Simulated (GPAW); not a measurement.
# BaS: optical spectrum from first principles

Wanted: where BaS starts to absorb, how strongly, and its refractive index.

Method: DFT, revPBE, plane-wave PAW (GPAW data sets), scalar-relativistic, RPA, optical limit, in GPAW 26.7.0.

Most raw output is cut from this account.

**1. The starting structure**

It takes space group Fm-3m (No. 225, cubic). Conventional cell: a = 6.388 Å, b = 6.388 Å, c = 6.388 Å, α = 90.00°, β = 90.00°, γ = 90.00°. Ba has 6 S at 3.19 Å nearest. S has 6 Ba at 3.19 Å nearest. Farther neighbours and most contacts between anions are not listed.

Coordinates:

```cif
data_structure
_symmetry_space_group_name_H-M 'P 1'
_symmetry_Int_Tables_number 1
_cell_length_a 4.5166
_cell_length_b 4.5166
_cell_length_c 4.5166
_cell_angle_alpha 60.000
_cell_angle_beta 60.000
_cell_angle_gamma 60.000
_cell_volume 65.15
loop_
_atom_site_label
_atom_site_type_symbol
_atom_site_fract_x
_atom_site_fract_y
_atom_site_fract_z
_atom_site_occupancy
Ba1 Ba 0.00000 0.00000 0.00000 1
S2 S 0.50000 0.50000 0.50000 1
```

**2. Ground state**

The self-consistent density comes first; it also tells whether there is a gap, which decides the occupations and the need for a Drude term.

This step: DFT, revPBE, plane-wave PAW (GPAW data sets), scalar-relativistic, ground state (GPAW 26.7.0).

gs.py

```python
from ase import Atoms
from ase.dft.bandgap import bandgap
from gpaw import GPAW, PW, FermiDirac

atoms = Atoms(['Ba', 'S'],
              cell=[[0.00000000, 3.19375000, 3.19375000],
                    [3.19375000, 0.00000000, 3.19375000],
                    [3.19375000, 3.19375000, 0.00000000]],
              scaled_positions=[[0.00000000, 0.00000000, 0.00000000],
                                [0.50000000, 0.50000000, 0.50000000]],
              pbc=[True, True, True])
atoms.calc = GPAW(mode=PW(400), xc='revPBE', kpts={'size': (6, 6, 6), 'gamma': True},
                  occupations=FermiDirac(0.05), maxiter=150, txt='gs.txt')
print('energy (eV)', atoms.get_potential_energy())
print('Fermi level (eV)', atoms.calc.get_fermi_level())
print('valence electrons', atoms.calc.get_number_of_electrons())
print('gap (eV)', bandgap(atoms.calc, output=None)[0])
print('direct gap (eV)', bandgap(atoms.calc, direct=True, output=None)[0])
atoms.calc.write('gs.gpw')
```

Started as:

```sh
> OMP_NUM_THREADS=1 python gs.py
```

The job ended after 4.4 s (1 thread of Arm Neoverse V2, shared host; peak memory 0.13 GiB).

Numbers from this step:

```
energy                 : -9.643 eV
Fermi energy           : 6.121 eV
gap on the k-mesh      : 2.875 eV
direct gap on the mesh : 3.262 eV
electrons              : 16
```

There is a gap, 2.87 eV on this mesh (points off the mesh can give less), so no carriers' term is needed.

**3. Bands for the response**

The response needs many more empty bands than the density does.

This step: DFT, revPBE, plane-wave PAW (GPAW data sets), scalar-relativistic, bands at fixed density (GPAW 26.7.0).

nscf.py

```python
from ase.dft.bandgap import bandgap
from gpaw import GPAW, FermiDirac

calc = GPAW('gs.gpw').fixed_density(kpts={'size': (16, 16, 16), 'gamma': True}, nbands=24, convergence={'bands': 18},
                                    occupations=FermiDirac(0.001), txt='nscf.txt')
print('gap (eV)', bandgap(calc, output=None)[0])
print('direct gap (eV)', bandgap(calc, direct=True, output=None)[0])
calc.write('full.gpw', mode='all')
```

Started as:

```sh
> OMP_NUM_THREADS=1 python nscf.py
```

Wall time 60 s (1 thread); peak memory 0.24 GiB.

Numbers from this step:

```
gap on the k-mesh      : 2.242 eV
direct gap on the mesh : 2.370 eV
```

**4. Dielectric function, RPA**

Transitions between filled and empty bands, summed over the zone, give the optical response, so mesh, band count and broadening shape it.

The induced potential is part of this response.

This step: DFT, revPBE, plane-wave PAW (GPAW data sets), scalar-relativistic, RPA, optical limit (GPAW 26.7.0).

df.py

```python
from gpaw.response.df import DielectricFunction

df = DielectricFunction('full.gpw', frequencies={'type': 'nonlinear', 'domega0': 0.03, 'omega2': 8},
                        ecut=50,
                        eta=0.1,
                        nbands=18,
                        txt='df.txt')
for direction in ['x']:
    df.get_dielectric_function(xc='RPA', direction=direction, filename=f'df_{direction}.csv')
```

Started as:

```sh
> OMP_NUM_THREADS=1 python df.py
```

Elapsed: 10 s, on 1 thread; peak memory 0.3 GiB.

Read-outs, printed or worked out from the files:

```
electronic dielectric constant ε∞, mean over x, y and z (by symmetry where fewer were run) : 4.315
main peak of Im epsilon, first axis                                                        : 6.864 eV
```

Some rows of df_x.csv (energy; Re and Im without local fields; Re and Im with them):

```text
0.000000, 5.049418, -0.000000, 4.315262, -0.000000
0.366838, 5.069455, 0.011054, 4.330328, 0.008307
0.747880, 5.135182, 0.023926, 4.379662, 0.017930
1.143969, 5.261700, 0.041156, 4.474234, 0.030675
1.556014, 5.482365, 0.069297, 4.637980, 0.051170
1.984998, 5.891900, 0.137415, 4.938129, 0.099894
2.431988, 6.767041, 0.771893, 5.566164, 0.547734
2.898142, 6.431435, 1.795153, 5.343466, 1.248188
3.384719, 6.334611, 2.277169, 5.364941, 1.557901
3.893091, 6.565685, 2.715770, 5.676606, 1.897060
4.424758, 6.066086, 3.235556, 5.304024, 2.463171
4.981356, 6.222092, 4.671327, 5.396591, 3.559614
5.564682, 5.278033, 6.562654, 4.992267, 4.873791
6.176709, 2.544408, 7.595779, 3.274994, 6.078628
6.819608, 0.420424, 7.479214, 1.679231, 6.593991
7.495775, -0.708222, 5.256960, -0.097497, 4.839689
8.207861, -1.524504, 3.011105, -1.120464, 2.832240
8.958808, -0.564250, 1.797735, -0.398318, 1.778152
9.751884, 0.053206, 1.432304, -0.079139, 1.396129
10.590737, 0.285249, 1.396004, 0.123976, 1.087848
```

Values under the direct gap are tails of Lorentzian lines. The Im ε, E ∥ x by photon energy; read off at these points:

```csv
photon energy (eV),"Im ε, E ∥ x"
0.00,0
0.50,0.0115
1.00,0.0256
1.50,0.0476
2.00,0.103
2.50,0.748
3.00,1.33
3.50,1.56
4.00,2.25
4.50,2.55
5.00,3.58
5.50,4.54
6.00,5.47
6.18,6.07
6.50,5.43
6.87,6.65
7.00,6.14
7.50,4.84
8.00,3.52
8.50,2.38
9.00,1.86
9.50,1.39
10.00,1.27
10.50,1.19
```

Re ε, E ∥ x against photon energy:

```csv
photon energy (eV),"Re ε, E ∥ x"
0.0,4.32
0.5,4.34
1.0,4.43
1.5,4.61
2.0,4.95
2.5,5.60
3.0,5.33
3.5,5.28
4.0,5.66
4.5,5.47
5.0,5.38
5.5,5.14
6.0,3.76
6.5,2.76
7.0,0.358
7.5,-0.103
8.0,-1.39
8.5,-0.784
9.0,-0.348
9.5,-0.217
10.0,-0.0266
10.5,0.0540
```

Refractive index n and extinction k against photon energy:

| photon energy (eV) | n | k |
| --- | --- | --- |
| 0.00 | 2.08 | 0 |
| 0.25 | 2.08 | 0.00135 |
| 0.50 | 2.08 | 0.00276 |
| 0.75 | 2.09 | 0.00430 |
| 1.00 | 2.11 | 0.00607 |
| 1.25 | 2.12 | 0.00823 |
| 1.50 | 2.15 | 0.0111 |
| 1.75 | 2.18 | 0.0153 |
| 2.00 | 2.23 | 0.0232 |
| 2.25 | 2.30 | 0.0474 |
| 2.50 | 2.37 | 0.158 |
| 2.75 | 2.34 | 0.232 |
| 3.00 | 2.33 | 0.285 |
| 3.25 | 2.31 | 0.292 |
| 3.50 | 2.32 | 0.335 |
| 3.75 | 2.35 | 0.356 |
| 4.00 | 2.42 | 0.463 |
| 4.25 | 2.39 | 0.549 |
| 4.50 | 2.40 | 0.532 |
| 4.75 | 2.44 | 0.651 |
| 5.00 | 2.43 | 0.735 |
| 5.25 | 2.44 | 0.871 |
| 5.50 | 2.45 | 0.926 |
| 5.75 | 2.40 | 1.07 |
| 6.00 | 2.28 | 1.20 |
| 6.25 | 2.17 | 1.36 |
| 6.50 | 2.10 | 1.29 |
| 6.75 | 2.10 | 1.54 |
| 7.00 | 1.80 | 1.70 |
| 7.25 | 1.58 | 1.60 |
| 7.50 | 1.54 | 1.57 |
| 7.75 | 1.42 | 1.69 |
| 8.00 | 1.09 | 1.61 |
| 8.25 | 0.977 | 1.42 |
| 8.50 | 0.929 | 1.28 |
| 8.75 | 0.848 | 1.22 |
| 9.00 | 0.880 | 1.06 |
| 9.25 | 0.811 | 1.04 |
| 9.50 | 0.771 | 0.901 |
| 9.75 | 0.812 | 0.860 |
| 10.00 | 0.787 | 0.804 |
| 10.25 | 0.899 | 0.746 |
| 10.50 | 0.788 | 0.752 |

The loss function −Im 1/ε at q → 0, E ∥ x has structure finer than the step of the table below, so its rows give means over 0.25 eV, whole bins alone (the curve runs from 0 to 10.7 eV). Peaks (eV: height): 10.096: 0.845.

Values under the direct gap are tails of Lorentzian lines. Table of loss function −Im 1/ε at q → 0, E ∥ x by energy loss; means over each step:

```csv
energy loss (eV),"loss function −Im 1/ε at q → 0, E ∥ x"
0.25,3.0e-4
0.50,6.1e-4
0.75,9.4e-4
1.00,0.00130
1.25,0.00172
1.50,0.00225
1.75,0.00298
2.00,0.00428
2.25,0.00842
2.50,0.0233
2.75,0.0359
3.00,0.0442
3.25,0.0465
3.50,0.0513
3.75,0.0526
4.00,0.0603
4.25,0.0726
4.50,0.0716
4.75,0.0783
5.00,0.0851
5.25,0.0940
5.50,0.0990
5.75,0.109
6.00,0.121
6.25,0.136
6.50,0.144
6.75,0.140
7.00,0.163
7.25,0.196
7.50,0.205
7.75,0.205
8.00,0.246
8.25,0.312
8.50,0.370
8.75,0.427
9.00,0.507
9.25,0.552
9.50,0.674
9.75,0.704
10.00,0.786
10.25,0.744
10.50,0.835
```

Values under the direct gap are tails of Lorentzian lines. Table of Im ε, E ∥ x by photon energy; read off at these points:

| photon energy (eV) | without local fields | with local fields |
| --- | --- | --- |
| 0.000 | 0 | 0 |
| 0.250 | 0.00746 | 0.00561 |
| 0.500 | 0.0153 | 0.0115 |
| 0.750 | 0.0240 | 0.0180 |
| 1.000 | 0.0342 | 0.0256 |
| 1.250 | 0.0470 | 0.0350 |
| 1.500 | 0.0644 | 0.0476 |
| 1.750 | 0.0912 | 0.0669 |
| 2.000 | 0.142 | 0.103 |
| 2.250 | 0.304 | 0.218 |
| 2.500 | 1.06 | 0.748 |
| 2.750 | 1.55 | 1.09 |
| 3.000 | 1.93 | 1.33 |
| 3.250 | 1.96 | 1.35 |
| 3.500 | 2.26 | 1.56 |
| 3.750 | 2.40 | 1.67 |
| 4.000 | 3.14 | 2.25 |
| 4.250 | 3.46 | 2.62 |
| 4.500 | 3.36 | 2.55 |
| 4.750 | 4.22 | 3.18 |
| 5.000 | 4.71 | 3.58 |
| 5.250 | 5.65 | 4.25 |
| 5.500 | 6.21 | 4.54 |
| 5.750 | 6.79 | 5.14 |
| 6.000 | 7.15 | 5.47 |
| 6.125 | 7.67 | 5.94 |
| 6.250 | 7.17 | 5.88 |
| 6.500 | 6.69 | 5.43 |
| 6.656 | 7.70 | 6.29 |
| 6.750 | 7.57 | 6.48 |
| 6.875 | 7.33 | 6.66 |
| 7.000 | 6.46 | 6.14 |
| 7.250 | 5.28 | 5.04 |
| 7.500 | 5.26 | 4.84 |
| 7.750 | 4.88 | 4.79 |
| 8.000 | 3.56 | 3.52 |
| 8.250 | 2.92 | 2.77 |
| 8.500 | 2.44 | 2.38 |
| 8.750 | 1.99 | 2.07 |
| 9.000 | 1.87 | 1.86 |
| 9.250 | 1.61 | 1.69 |
| 9.500 | 1.36 | 1.39 |
| 9.750 | 1.43 | 1.40 |
| 10.000 | 1.40 | 1.27 |
| 10.250 | 1.65 | 1.34 |
| 10.500 | 1.43 | 1.19 |

From ε follow the optical constants at some laser and lamp lines:

| wavelength (nm) | n | k | R (%) | 1/α |
| --- | --- | --- | --- | --- |
| 633 | 2.22 | 0.021 | 14.3 | 2.4 µm |
| 532 | 2.33 | 0.070 | 16.0 | 601 nm |
| 450 | 2.34 | 0.233 | 16.6 | 153 nm |
| 405 | 2.32 | 0.300 | 16.4 | 107 nm |
| 365 | 2.34 | 0.336 | 16.9 | 86 nm |
| 308 | 2.42 | 0.478 | 18.8 | 51 nm |
| 248 | 2.43 | 0.735 | 21.0 | 27 nm |

Below the direct gap, k and the depth come from the tails of the Lorentzian lines, not from transitions.

Rows near the edge hang on the gap, which this functional as a rule makes too small, and phonon-assisted absorption is left out.

**5. Summary of results**

```yaml
electronic_dielectric_constant_eps_infinity_mean_over_x_y_and_z_by_symmetry_where_fewer_were_run_rpa: 4.32
main_peak_of_im_epsilon_first_axis: 6.86 eV
```

In words: At this level (revPBE, RPA) BaS has ε∞ = 4.32 and n = 2.10 at 1550 nm, and Im ε peaks at 6.9 eV. On the mesh the gap is 2.24 eV and the least direct gap 2.37 eV, so on this mesh the band edges lie at different points. Local fields change the static value along x from 5.05 to 4.32 (-15 %). Distinct maxima of Im ε, read by a parabola through the highest points, lie at 6.18 eV (6.1) and 6.86 eV (6.7). Excitons and phonon-assisted transitions are missing; revPBE gaps are as a rule too small, which pulls the onset down and ε∞ up. Spin-orbit coupling is left out although heavy atoms are present. The sum runs over mesh points, so small or evenly spaced maxima can still be ripples of the mesh. The curves end at 11 eV, about where the summed bands run out.

[Machine, clock and banner lines and Python warnings are left out of the logs.]

[Logs are printed without paths, hosts, clocks, repeated set-up lines and the standing remarks that a program may print on its own settings, such as how far it seeks lower states.]

[Hosts, paths, dates, database ids (printed as entryN), source tags and the programs' standing remarks are cut or masked in the printed files.]
